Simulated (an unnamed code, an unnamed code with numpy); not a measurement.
# TePb: pressure against V/V0, fitted and tested on a withheld row

System: TePb, 1 Te and 1 Pb in the cell, space group Fm-3m. Cell as run: a = 4.511, b = 4.511, c = 4.511 Å, angles 60.0, 60.0, 60.0°, 2 atoms. From the study “TePb: band edges against volume”.

Method: DFT LDA, scalar-relativistic, plane waves, PAW (unnamed code). Settings shared by all rows: cutoff 420 eV, 10×10×10 k-mesh. A parabola through the 4 points from -2.5 to 3.5 GPa with the conduction minimum at L gives a gap of 0.57 eV and a slope of -46 meV/GPa at zero pressure. Semilocal functionals usually give gaps that are too small, and light masses that are too light along with them. Spin–orbit coupling is left out, which can shift and split bands of the heavier elements.

Results; the value marked ? is withheld:

| V/V0 | pressure (GPa) |
| --- | --- |
| 0.85 | 11.44 |
| 0.9 | ? |
| 0.94 | 3.47 |
| 0.97 | 1.59 |
| 1.03 | -1.35 |
| 1.06 | -2.49 |

**Question.** What pressure should the row at V/V0 = 0.9 hold? Fit a suitable law to the other rows.

**Law.** The bulk modulus is B = −dP/d ln V, and it changes with volume, so the pressure is fitted as a parabola in u = ln(V/0.97). In symbols, P = c0 + c1 u + c2 u², with pressure in GPa.

**Fit.** Least squares on 5 rows gives c0 = 1.5737, c1 = -57.2251 and c2 = 132.052.

| V/V0 | u | computed | fit | computed − fit |
| --- | --- | --- | --- | --- |
| 0.85 | -0.13206 | 11.44 | 11.434 | 0.006 |
| 0.94 | -0.031416 | 3.47 | 3.502 | -0.032 |
| 0.97 | 0 | 1.59 | 1.574 | 0.016 |
| 1.03 | 0.060018 | -1.35 | -1.385 | 0.035 |
| 1.06 | 0.088728 | -2.49 | -2.464 | -0.026 |

At V = 0.97, where u = 0, the slope gives B = −dP/d ln V = 57.2 GPa. The fit crosses zero pressure at u = 0.0295, V = 0.9991.

**Prediction.** At V/V0 = 0.9, u = -0.074901, so the law predicts 6.601 GPa. The computed value is 6.52 GPa, 0.081 below the prediction (1.2 % of it). The row lies between fitted rows, so this is an interpolation. The miss is 3.2 times the rms residual of the fit, 0.025.

Measured cost of this study's runs, whether or not they are used above (unnamed code, LDA, TePb, 2 atoms, cutoff 420 eV), all on 4 threads of Arm Neoverse V2, shared host:

| run | k-mesh | dense mesh | runs | wall time |
| --- | --- | --- | --- | --- |
| SCF | 6×6×6 | – | 1 | 0.99 s |
| cell relaxation | 8×8×8 | – | 1 | 2.8 s |
| cell relaxation | 10×10×10 | – | 2 | 3.3 to 3.6 s each |
| SCF | 10×10×10 | – | 6 | 0.79 to 1.1 s each |
| SCF, dense-mesh levels and bands, from a saved state | 10×10×10 | 12×12×12 | 1 | 2.6 s |
| SCF and states at listed k-points, from a saved state | 10×10×10 | – | 18 | 1.1 to 3.4 s each |
| SCF, dense-mesh levels and bands, from a saved state | 10×10×10 | 14×14×14 | 5 | 2.3 to 3 s each |

[Hosts, paths, dates, database ids (printed as entryN), source tags and the programs' standing remarks are cut or masked in the printed files.]
